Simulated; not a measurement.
# Effective band structure of Fe3Ge

How much of the parent's band structure survives the superstructure in Fe3Ge?

Method: DFT, r2SCAN, plane-wave PAW, default files, scalar-relativistic.

## Step 1: Set-up

The structure is cubic, space group Fm-3m (No. 225). The conventional cell has a = 5.751 Å, b = 5.751 Å, c = 5.751 Å, α = 90.00°, β = 90.00°, γ = 90.00°. Ge has 8 Fe at 2.49 Å nearest. Nearest to Fe lie 4 Ge at 2.49 Å and 4 Fe at 2.49 Å. Fe has 8 Fe at 2.49 Å nearest. Farther neighbours are not listed.

## Step 2: Unfolding onto the small cell

The supercell folds the bands of 4 small cells together. Projecting each state on the small cell's wave vectors undoes that and gives the initial-state part of what angle-resolved photoemission maps, without matrix elements.

File input.yaml:

```yaml
crystal:
  lattice:
    - [0.0, 2.8755854299, 2.8755854299]
    - [2.8755854299, 0.0, 2.8755854299]
    - [2.8755854299, 2.8755854299, 0.0]
  atoms:
    - { symbol: Ge, position: [0.0, 0.0, 0.0] }
    - { symbol: Fe, position: [0.75, 0.75, 0.75], spin: 3.0 }
    - { symbol: Fe, position: [0.25, 0.25, 0.25], spin: 3.0 }
    - { symbol: Fe, position: [0.5, 0.5, 0.5], spin: 3.0 }
magnetization:
  spin_polarized: true
kpoints:
  mp_grid: { grid: [10, 10, 10] }
  band_path:
    path:
      - [[0.0, 0.0, 0.0], [0.5, 0.0, 0.5], [0.625, 0.25, 0.625]]
      - [[0.375, 0.375, 0.75], [0.0, 0.0, 0.0], [0.5, 0.5, 0.5], [0.5, 0.25, 0.75], [0.5, 0.0, 0.5]]
    npoints: 8
scf:
  occupations: { method: fermi_dirac, width: 0.05 }
  n_extra_bands: 10
hamiltonian:
  xc: r2scan
  pseudopotentials: { kind: paw }
output:
  forces: true
  stress: true
  dos:
    projected: true
    de: 0.05
    e_range: [-30, 12]
    nscf_kmesh: { grid: [14, 14, 14] }
  fatbands: true
  eigenstates:
    kpoints:
      - [0.0, 0.0, 0.0]
      - [0.08333333, 0.0, 0.08333333]
      - [0.16666667, 0.0, 0.16666667]
      - [0.25, 0.0, 0.25]
      - [0.33333333, 0.0, 0.33333333]
      - [0.41666667, 0.0, 0.41666667]
      # [... 42 more points ...]
      - [-0.33333333, -0.33333333, 0.0]
      - [-0.41666667, -0.41666667, 0.0]
    e_range: [-9.0, 4.0]
    unfold: { supercell_matrix: [[2, 1, 1], [1, 2, 1], [1, 1, 2]] }
```

The run is started by

```sh
> dft run input.yaml --threads 2 --pin off --max-ram 6144MiB --backend cpu --events-out ev --progress --plain --runs-dir out
```

Numbers of over 12 decimals in the logs are rounded to 6 here.

The log of the run:

```text
Warning: the band count 41 (scf.n_extra_bands) hosts the net moment |M| = 9.0000 μB (N_el = 62) but caps the reachable moment at 2·n_bands − N_el = 20.0000 μB, below the 43 bands that the automatic rule leaves for it — a moment growing past the seed, or the majority channel's smearing tail, pins there with fewer empty majority states than that count leaves; raise or omit scf.n_extra_bands unless the cap is intended
scf.n_extra_bands = 10 over 31 filled bands (N_el = 62.0): the run solves 41 bands
Engine: dft, aarch64-unknown-linux-gnu
Pseudopotentials: kind: paw
Pseudopotential: Ge, paw, valence charge 14, recommended cutoff 500 eV (meta_gga), Ge.paw
Pseudopotential: Fe, paw, valence charge 16, recommended cutoff 500 eV (meta_gga), Fe.paw
Functional definition: r2SCAN
  parameter k0 = 0.174
  parameter k1 = 0.065
  parameter a1 = 4.9479
  exchange = r2scan_x(k0 = k0, k1 = k1, a1 = a1)
  correlation = r2scan_c
Crystal: 4 atoms, lattice volume = 47.556 Å³
Basis set: ecut = 500 eV, 1243 PW (Γ), exchange–correlation on 120×120×120 points (64 copies of the dense FFT grid, shifted against one another)
Bands: 41, of which v1, the nominal top of the filled ones, is band 31 counted from 1 (30 counted from 0)
Symmetry: 48 space group operations
Space group: Fm-3m (ITA 225), of the structure as read, at distance tolerance 3.6e-5 Å
Magnetic group: BNS 225.116 (UNI 1618), of the structure as read, at distance tolerance 3.6e-5 Å
k-points: 47 of 1000
Non-local potential: Ge, projectors of the file, l = 0: 2, l = 1: 2, l = 2: 3, l = 3: 1
Non-local potential: Fe, projectors of the file, l = 0: 3, l = 1: 2, l = 2: 3, l = 3: 1
PAW form: soft (Blöchl's): semilocal exchange-correlation on the pseudo side does not see the compensation charge
PAW frozen core: Ge, regenerated for the run's functional (the file was generated under x = pbe(κ = 0.804, μ = 0.219515), c = pbe(β = 0.066725))
PAW frozen core: Fe, regenerated for the run's functional (the file was generated under x = pbe(κ = 0.804, μ = 0.219515), c = pbe(β = 0.066725))
PAW one-centre angular grid: Ge, 590 points (default); XC on 160 Gauss nodes
PAW one-centre angular grid: Fe, 590 points (default); XC on 160 Gauss nodes
Initial density: superposition of atomic densities (chi_scale 0.1, normalization cell)
Starting moments: Σ|m| = 9 μB on 3 of 4 sites
Initial wavefunctions: pseudopotential atomic-orbital guess
Functional: x = r2scan, c = r2scan; τ floored in thin density (d = 2e-4 eV/Å³)
iter 1 solved again at ethr=2.28e-3 eV; its pass at ethr=3.10e-3 eV (dr2=1.42e0 eV) is discarded
SCF iter   1: F=—  HF=-17758.360380 eV  |F-HF|=—  |Δ(HF+E_count)|=         —  Δρ=5.67e-2 (↑2.84e-2 ↓5.67e-2)  dr2=1.83e0  dr2_τ=1.93e-2  dr2_m=2.25e-1  M=8.025 μB ∫|m|=8.435 μB  β_m=1.00  ethr=2.28e-3  ⟨swp⟩=2.7  Hψ=19599  notcnv=0
Mixer restart at iter 1: flushing history
preconditioner: auto → Kerker (q_TF=auto, 2.852 Å⁻¹)  [metal: Δε(μ)=0.011 eV  Ē_g=13.652 eV  σ=0.050 eV  W_gap=0.06  n_scr=14 (ndim 8)  ℏωp=33.2 eV  f_vac=0.000  D(μ)=3.33/eV (n_scr^D=26)]
spin=Collinear: Kerker preconditioning applied to the charge; magnetization (m = ρ↑ − ρ↓) channel mixes plain (no charge-response kernel on spin).
SCF iter   2: F=—  HF=-17758.429958 eV  |F-HF|=—  |Δ(HF+E_count)|=   6.96e-2  Δρ=1.86e-2 (↑1.24e-2 ↓1.86e-2)  dr2=2.70e-1  dr2_τ=5.38e-3  dr2_m=2.39e-2  M=7.831 μB ∫|m|=8.536 μB  β_m=1.00  ethr=2.28e-3  ⟨swp⟩=3.2  Hψ=7141  notcnv=0  defer=92  κ⁻¹=1.0e0(r=1)
SCF iter   3: F=—  HF=-17759.378867 eV  |F-HF|=—  |Δ(HF+E_count)|=         —  Δρ=1.56e-2 (↑1.21e-2 ↓1.56e-2)  dr2=2.19e-1  dr2_τ=1.51e-3  dr2_m=3.32e-2  M=7.547 μB ∫|m|=8.334 μB  β_m=1.00  ethr=4.36e-4  ⟨swp⟩=2.5  Hψ=5594  notcnv=0  defer=215
Mixer restart at iter 3: flushing history
SCF iter   4: F=—  HF=-17759.923523 eV  |F-HF|=—  |Δ(HF+E_count)|=   5.45e-1  Δρ=1.15e-2 (↑8.64e-3 ↓1.15e-2)  dr2=1.93e-1  dr2_τ=7.89e-4  dr2_m=6.30e-3  M=7.436 μB ∫|m|=8.241 μB  β_m=1.00  ethr=3.53e-4  ⟨swp⟩=2.5  Hψ=4804  notcnv=0  defer=215  κ⁻¹=1.0e0(r=1)
SCF iter   5: F=—  HF=-17760.408633 eV  |F-HF|=—  |Δ(HF+E_count)|=         —  Δρ=8.79e-3 (↑7.21e-3 ↓8.79e-3)  dr2=1.76e-1  dr2_τ=4.30e-4  dr2_m=1.06e-3  M=7.308 μB ∫|m|=8.134 μB  β_m=1.00  ethr=3.12e-4  ⟨swp⟩=2.9  Hψ=6025  notcnv=0  defer=215
Mixer restart at iter 5: flushing history
SCF iter   6: F=—  HF=-17760.520532 eV  |F-HF|=—  |Δ(HF+E_count)|=   1.12e-1  Δρ=7.27e-3 (↑5.77e-3 ↓7.27e-3)  dr2=1.22e-1  dr2_τ=2.39e-4  dr2_m=1.08e-3  M=7.278 μB ∫|m|=8.101 μB  β_m=1.00  ethr=2.84e-4  ⟨swp⟩=2.1  Hψ=4872  notcnv=0  defer=216  κ⁻¹=1.0e0(r=1)
SCF iter   7: F=—  HF=-17760.590508 eV  |F-HF|=—  |Δ(HF+E_count)|=   7.00e-2  Δρ=3.04e-3 (↑3.04e-3 ↓2.58e-3)  dr2=5.81e-3  dr2_τ=1.18e-4  dr2_m=6.35e-4  M=7.103 μB ∫|m|=7.925 μB  β_m=1.00  ethr=1.97e-4  ⟨swp⟩=3.1  Hψ=6855  notcnv=0  defer=214  κ⁻¹=5.4e-4(r=2)
SCF iter   8: F=—  HF=-17760.623369 eV  |F-HF|=—  |Δ(HF+E_count)|=   3.29e-2  Δρ=2.73e-3 (↑1.35e-3 ↓2.73e-3)  dr2=1.25e-3  dr2_τ=7.63e-5  dr2_m=1.37e-3  M=7.105 μB ∫|m|=7.923 μB  β_m=1.00  ethr=9.37e-6  ⟨swp⟩=2.5  Hψ=8135  notcnv=0  defer=214  κ⁻¹=3.6e-4(r=3)
SCF iter   9: F=—  HF=-17760.630572 eV  |F-HF|=—  |Δ(HF+E_count)|=   7.20e-3  Δρ=2.00e-3 (↑7.83e-4 ↓2.00e-3)  dr2=9.66e-4  dr2_τ=3.63e-5  dr2_m=5.49e-4  M=7.122 μB ∫|m|=7.936 μB  β_m=1.00  ethr=2.02e-6  ⟨swp⟩=2.4  Hψ=6952  notcnv=0  defer=214  κ⁻¹=3.0e-4(r=4)
SCF iter  10: F=—  HF=-17760.634680 eV  |F-HF|=—  |Δ(HF+E_count)|=   4.11e-3  Δρ=1.04e-3 (↑4.06e-4 ↓1.04e-3)  dr2=4.90e-4  dr2_τ=1.00e-5  dr2_m=9.27e-5  M=7.149 μB ∫|m|=7.957 μB  β_m=1.00  ethr=1.56e-6  ⟨swp⟩=2.0  Hψ=7365  notcnv=0  defer=214  κ⁻¹=1.6e-4(r=5)
SCF iter  11: F=—  HF=-17760.634921 eV  |F-HF|=—  |Δ(HF+E_count)|=   2.41e-4  Δρ=3.39e-4 (↑1.56e-4 ↓3.39e-4)  dr2=5.51e-5  dr2_τ=9.62e-7  dr2_m=1.19e-5  M=7.163 μB ∫|m|=7.968 μB  β_m=1.00  ethr=7.91e-7  ⟨swp⟩=2.4  Hψ=6747  notcnv=0  defer=214  κ⁻¹=4.1e-5(r=6)
SCF iter  12: F=—  HF=-17760.635005 eV  |F-HF|=—  |Δ(HF+E_count)|=   8.41e-5  Δρ=1.32e-4 (↑1.32e-4 ↓7.76e-5)  dr2=8.91e-6  dr2_τ=1.13e-7  dr2_m=1.70e-6  M=7.163 μB ∫|m|=7.968 μB  β_m=1.00  ethr=8.88e-8  ⟨swp⟩=2.0  Hψ=6779  notcnv=0  defer=214  κ⁻¹=1.2e-5(r=7)
SCF iter  13: F=—  HF=-17760.635005 eV  |F-HF|=—  |Δ(HF+E_count)|=   3.69e-7  Δρ=5.03e-5 (↑5.00e-5 ↓5.03e-5)  dr2=2.52e-6  dr2_τ=5.13e-8  dr2_m=1.93e-8  M=7.163 μB ∫|m|=7.968 μB  β_m=1.00  ethr=1.44e-8  ⟨swp⟩=2.1  Hψ=5312  notcnv=0  defer=214  κ⁻¹=2.9e-6(r=8)
SCF iter  14: F=—  HF=-17760.635020 eV  |F-HF|=—  |Δ(HF+E_count)|=   1.44e-5  Δρ=3.19e-5 (↑1.93e-5 ↓3.19e-5)  dr2=8.43e-7  dr2_τ=8.53e-9  dr2_m=5.96e-8  M=7.164 μB ∫|m|=7.969 μB  β_m=1.00  ethr=4.07e-9  ⟨swp⟩=2.0  Hψ=6767  notcnv=0  defer=214  κ⁻¹=1.1e-6(r=8)
SCF iter  15: F=—  HF=-17760.635022 eV  |F-HF|=—  |Δ(HF+E_count)|=   2.44e-6  Δρ=1.48e-5 (↑1.48e-5 ↓1.34e-5)  dr2=1.84e-7  dr2_τ=1.28e-9  dr2_m=2.87e-9  M=7.165 μB ∫|m|=7.970 μB  β_m=1.00  ethr=1.36e-9  ⟨swp⟩=2.0  Hψ=6769  notcnv=0  defer=214  κ⁻¹=2.4e-6(r=8)
SCF iter  16: F=—  HF=-17760.635022 eV  |F-HF|=—  |Δ(HF+E_count)|=   1.99e-7  Δρ=1.07e-5 (↑1.07e-5 ↓9.88e-6)  dr2=7.63e-8  dr2_τ=1.07e-9  dr2_m=1.65e-9  M=7.165 μB ∫|m|=7.970 μB  β_m=1.00  ethr=2.97e-10  ⟨swp⟩=2.3  Hψ=6054  notcnv=0  defer=214  κ⁻¹=1.7e-6(r=8)
SCF iter  17: F=—  HF=-17760.635022 eV  |F-HF|=—  |Δ(HF+E_count)|=   1.93e-7  Δρ=4.61e-6 (↑4.61e-6 ↓3.90e-6)  dr2=1.14e-8  dr2_τ=2.90e-10  dr2_m=4.43e-10  M=7.165 μB ∫|m|=7.971 μB  β_m=1.00  ethr=1.23e-10  ⟨swp⟩=2.1  Hψ=6833  notcnv=0  defer=214  κ⁻¹=9.7e-7(r=8)
SCF iter  18: F=-17760.635023 eV  HF=-17760.635023 eV  |F-HF|=7.75e-10  |Δ(HF+E_count)|=   4.63e-8  Δρ=4.28e-6 (↑2.24e-6 ↓4.28e-6)  dr2=1.59e-8  dr2_τ=1.02e-10  dr2_m=6.86e-10  M=7.165 μB ∫|m|=7.971 μB  ethr=1.84e-11  ⟨swp⟩=7.2  Hψ=14544  notcnv=0
SCF 1 converged in 18 iterations: F = -17760.635023 eV  dr2 = 1.59e-8
  greatest PAW one-centre occupation: 1.005 electrons in one spin orbital (limit 2), on the Fe atom at site 3 (counted from 0), in its partial waves of l = 1
this state was not tested for a lower state beside it, because the mixer in use, unlike msr1, does not test its closes by its own steps (another_mixer; see scf.mixing.algorithm and scf.lower_state_search)
NSCF: frozen V_eff on 50 k-points
NSCF: frozen V_eff on 104 k-points
[...]
SCF converged after 18 iterations
Magnetization: 7.1654 μB (34.5827 up, 27.4173 down)
Absolute magnetization: 7.9717 μB (∫|ρ↑−ρ↓|, with the PAW one-centre terms)
Spin contamination: 0.2344 ħ² per cell (⟨S²⟩ above its minimum at these occupations)
Per-site moments (μB) at R_I (Å): [(-0.063196, 1.027261), (2.404078, 1.027261), (2.404078, 1.027261), (2.706780, 1.027261)]
Free energy (F): -17760.635023 eV
Harris-Foulkes:  -17760.635023 eV  (|F-HF|=7.75e-10)
Internal energy: -17760.608453 eV  (E = F + TS)
E sigma→0 (E₀):  -17760.621738 eV
Entropy (-TS):   -0.026570 eV (-6.642 meV/atom)
Fermi energy:    18.265070 eV
--- Per-component energies (eV) ---
  E_band       = -749.302275
  E_kinetic    = 1166.364308
  E_local      = -8147.446412  (includes V_loc(G=0)·N_el)
  E_nonlocal   = 1092.752459
  E_hartree    = 3485.221860
  E_xc         = -409.835396
  E_vxc        = -574.208023  (∫ρ·V_xc dr)
  E_paw        = -6175.399371  (= ΣΔE_a)
  E_vpaw       = -1297.583264  (= ΣTr[D̂ρ^β])
  E_aug_tail   = 0.000742  (compensation charges beyond the density's cutoff)
  E_vtau       = 40.380091  (kinetic-family band-sum trace: ∫τ·v_τ [+ j·A + Jᵃ·Aᵃ] dr)
  E_ewald      = -8770.312452
  E_core_change = -1.954191  (= ΣΔE_core)
  E_smearing   = -0.026570  (= −TS)
  E_closure    = -0.000000  (closes the sum)
  Σ components = -17760.635023   (vs F -17760.635023, Δ=0.00e0)
--- Forces (eV/Å), atoms counted from 1 ---
  atom   1  Ge    -0.00000000    -0.00000000    -0.00000000
  atom   2  Fe     0.00000000    -0.00000000     0.00000000
  atom   3  Fe    -0.00000000     0.00000000     0.00000000
  atom   4  Fe     0.00000000    -0.00000000     0.00000000
  max |Σ_I F_I| component: 3.76e-18 eV/Å
--- Stress (GPa, compression-positive) ---
        0.153944      -0.000000      -0.000000
       -0.000000       0.153944       0.000000
        0.000000      -0.000000       0.153944
  P = ⅓ Tr σ = 0.1539 GPa (1.539 kbar)
--- Band table (eV; the first three rows and the last of 94) ---
  k-point 0 ↑: bands = [... 27 lower, 16.1064, 16.4952, 16.4952, 16.4952, 16.5553, 16.5553, 20.4954, 21.7086, ... 6 higher]
  k-point 1 ↑: bands = [... 27 lower, 16.0911, 16.3082, 16.3326, 16.3326, 16.6472, 16.6472, 20.1188, 21.5737, ... 6 higher]
  k-point 2 ↑: bands = [... 27 lower, 15.9980, 15.9980, 16.1527, 16.1527, 16.6840, 16.6840, 19.2949, 21.3281, ... 6 higher]
  k-point 46 ↓: bands = [... 27 lower, 17.8862, 18.8424, 19.6056, 19.6786, 20.0160, 20.3175, 20.3676, 20.5524, ... 6 higher]
```

It took 55 s on 2 threads of Arm Neoverse V1, shared host; peak memory 0.6 GiB; 1.8 min of CPU time.

Reading the cycles: dr2 is the Hartree energy of the density residual (eV), the measure of convergence; HF is the Harris–Foulkes estimate of the energy, which meets the free energy F at convergence.

This step gave:

| Property | Result |
| --- | --- |
| free energy | -17760.6350 eV |
| energy at zero smearing | -17760.6217 eV |
| smearing term TS | 0.02657 eV |
| Fermi energy | 18.27 eV |
| magnetization | 7.165 μB |
| absolute magnetization | 7.972 μB |
| site moments | -0.06320, 2.404, 2.404, 2.707 μB |
| symmetry operations | 48 |
| pressure | 0.1539 GPa |
| zero of energy | Fermi level |
| share of occupied states in no projected shell | 0.0158 of the occupied states in the window |
| DOS at the Fermi level | 2.712 states/eV/cell |

A(k,E), total, spin up over k along the path and E. Zero: Fermi level.

Values in eV⁻¹, 12 rows by 16 columns, each cell a mean:
```
0.05 0.05 0.10 0.23 0.31 0.28 0.07 0.03 0.08 0.16 0.27 0.85 1.07 0.34 0.37 0.31
0.07 0.01 0.09 0.17 0.30 0.02 0.02 0.05 0.04 0.01 0.19 0.13 0.04 0.08 0.36 0.05
0.03 0.03 0.24 0.03 0.23 0.12 0.03 0.04 0.02 0.02 0.20 0.04 0.02 0.06 0.14 0.17
0.03 0.10 0.34 0.04 0.12 0.26 0.11 0.04 0.03 0.08 0.21 0.04 0.05 0.05 0.04 0.31
0.28 0.40 0.59 0.74 0.59 1.03 0.61 0.20 0.28 0.48 0.56 0.64 0.64 0.79 0.66 0.80
1.79 1.70 0.97 1.11 0.91 0.97 1.21 1.86 1.78 1.47 0.83 0.72 0.83 1.01 0.72 0.96
1.09 0.84 0.56 0.11 0.55 0.82 1.23 0.99 1.10 0.71 0.52 0.73 0.74 0.16 0.60 0.79
0.33 0.61 1.06 0.37 0.74 0.85 0.54 0.46 0.34 0.75 0.67 0.58 0.59 0.47 0.59 1.09
0.11 0.11 0.20 1.14 0.59 0.39 0.23 0.08 0.10 0.12 0.90 0.95 0.80 1.07 0.99 0.31
0.03 0.06 0.17 0.08 0.18 0.11 0.28 0.07 0.03 0.06 0.24 0.09 0.07 0.06 0.16 0.08
0.01 0.24 0.20 0.01 0.02 0.02 0.03 0.01 0.01 0.35 0.02 0.02 0.03 0.01 0.02 0.09
0.00 0.01 0.01 0.01 0.01 0.01 0.01 0.01 0.00 0.02 0.01 0.01 0.01 0.01 0.01 0.01
```
Columns: k along the path (Å⁻¹) from 0 to 10.2 (not evenly spaced); rows upwards: E (eV) from -8.71 to 3.12.

A(k,E), total, spin dn over k along the path and E. Zero: Fermi level.

Ten even steps from '0' (0.00 eV⁻¹) to '9' (2.01 eV⁻¹), each cell a mean:
```
110001001300011110121200001210
975552111344469986569621117774
122341014577631113643464202358
513411820343102500101012063013
364326472001026350010100461101
034243015200351045200014500000
003530002201320002100003000000
001310000311220001000001000000
744241113245646756656556214555
120016364001122132331353741200
110015953102000100000000073120
001020000331000000000000000034
000110012582000000137654316668
000000001010000000023322102201
000000000002000000020000000100
000000000000000000010000000000
000000000001100000010000000000
000010000000200000000000000000
000310000000000000100000000000
000000000000000001100000000000
000000000000000000000000000000
000000000000000000000000000000
```
Columns: k along the path (Å⁻¹) from 0 to 10.2 (not evenly spaced); rows upwards: E (eV) from -8.71 to 3.12.

The electronic bands at the labelled points (eV, zero at the Fermi level; # counts the bands kept):

```
    point  up #16  up #17  up #18  up #19  down #9  down #10  down #11  down #12
        Γ   -1.72    2.22    3.43    3.43    -1.51      1.13      1.13      1.13
  halfway   -1.59    0.49    1.09    1.09    -1.43      0.21      0.21      0.82
        X   -1.76   -1.34   -1.34   -1.16    -0.92     -0.16     -0.16      1.00
  halfway   -1.36   -1.34   -1.32   -1.15    -0.78     -0.33     -0.21      0.82
        U   -1.36   -1.34   -1.02   -0.57    -0.65     -0.49     -0.28      0.41
jump to K   -1.36   -1.34   -1.02   -0.57    -0.65     -0.49     -0.28      0.41
  halfway   -1.39    0.48    0.75    2.51    -1.24     -0.05      0.41      0.56
        Γ   -1.72    2.22    3.43    3.43    -1.51      1.13      1.13      1.13
  halfway   -1.60    0.49    2.95    2.95    -1.51      0.29      0.59      0.59
        L   -1.75   -1.30    2.78    2.78    -1.30     -0.46      0.07      0.07
  halfway   -1.64   -1.29    0.14    0.41    -0.96     -0.24     -0.22      0.15
        W   -1.75   -1.18   -1.18   -1.11    -0.55     -0.43     -0.43      0.53
  halfway   -1.47   -1.37   -1.21   -1.15    -0.68     -0.38     -0.31      0.74
        X   -1.76   -1.34   -1.34   -1.16    -0.92     -0.16     -0.16      1.00
```

Of the projections kept (Ge s, Ge p, Fe s, Fe d, not projected), the largest for each band there; the rest of the weight can lie on other orbitals:

```
point     up #16     up #17     up #18     up #19    down #9   down #10   down #11   down #12
    Γ  Fe d 1.00  Ge s 0.62  Ge p 0.78  Ge p 0.78  Fe d 0.88  Fe d 0.94  Fe d 0.94  Fe d 0.94
    X  Fe d 1.00  Fe d 0.99  Fe d 0.99  Fe d 0.78  Fe d 0.97  Fe d 0.92  Fe d 0.92  Fe d 0.96
    U  Fe d 0.96  Fe d 0.99  Fe d 0.78  Ge p 0.47  Fe d 0.84  Fe d 0.97  Fe d 0.88  Fe d 0.97
    K  Fe d 0.96  Fe d 0.99  Fe d 0.78  Ge p 0.47  Fe d 0.84  Fe d 0.97  Fe d 0.88  Fe d 0.97
    Γ  Fe d 1.00  Ge s 0.62  Ge p 0.78  Ge p 0.78  Fe d 0.88  Fe d 0.94  Fe d 0.94  Fe d 0.94
    L  Fe d 0.96  Fe d 0.90  Ge p 0.70  Ge p 0.70  Fe d 0.79  Fe d 0.64  Fe d 0.96  Fe d 0.96
```

Peaks of A(k,E) at the labelled points: for each region the eleven nearest the zero at most, each over 6 % of that point's highest, and the highest may be left out; weight and spread sum the levels within three half widths or 0.3 eV, so near peaks share levels. Peaks of the spectral function:

```
point  weight on  E (eV)  A (1/eV)  weight near the peak  rms spread of levels (eV)
    Γ      total   -5.05     0.422                 0.122                      0.002
    Γ      total   -3.59     4.877                 1.564                      0.028
    Γ      total   -2.17     4.727                 1.566                      0.074
    Γ      total   -1.77     2.882                 1.796                      0.133
    Γ      total   -1.51     3.933                 1.796                      0.133
    Γ      total    1.13     3.404                 1.056                          0
    Γ      total    2.47     4.577                  1.54                      0.068
    H      total   -5.05     5.159                 1.627                      0.001
    H      total   -3.77      0.45                  0.16                      0.086
    H      total   -2.39     5.332                 1.632                      0.012
    H      total   -1.79     6.429                 2.091                      0.062
    H      total    1.13     5.321                 1.664                          0
    H      total    2.23     0.451                 0.231                      0.135
    H      total    2.49     0.513                 0.231                      0.135
    N      total   -3.37     5.034                 2.011                      0.114
    N      total   -2.49     1.194                 0.749                       0.14
    N      total   -2.21     2.008                 1.128                      0.201
    N      total   -1.95     1.944                 1.369                      0.191
    N      total   -1.75     2.218                 0.879                        0.1
    N      total   -1.35     4.873                 1.488                      0.013
    N      total    1.01     0.804                  0.21                          0
    N      total    1.49     1.599                 1.114                      0.133
    N      total    1.75     2.654                 1.114                      0.133
    N      total    2.11     2.512                 0.759                      0.029
    N      total    2.75     1.463                 0.431                          0
    P      total   -5.05     5.209                 1.626                      0.001
    P      total   -3.77     5.151                 2.138                      0.084
    P      total   -2.17     1.314                 0.401                      0.097
    P      total   -1.71     4.139                 2.057                      0.112
    P      total   -1.51      3.52                 2.057                      0.112
    P      total    1.13     0.517                  0.14                          0
    P      total    2.17     4.384                 1.736                       0.12
    P      total    2.47      2.76                 1.114                      0.125
```

(Part 1 of 2 ends here.)

[Logs are printed without paths, hosts, clocks, repeated set-up lines and the standing remarks that a program may print on its own settings, such as how far it seeks lower states.]

[Hosts, paths, dates, database ids (printed as entryN), source tags and the programs' standing remarks are cut or masked in the printed files.]

[Maps of the electrostatic potential energy from the program leave out the sawtooth potential of an applied field or a dipole correction, so their vacuum need not be flat; work functions include it.]
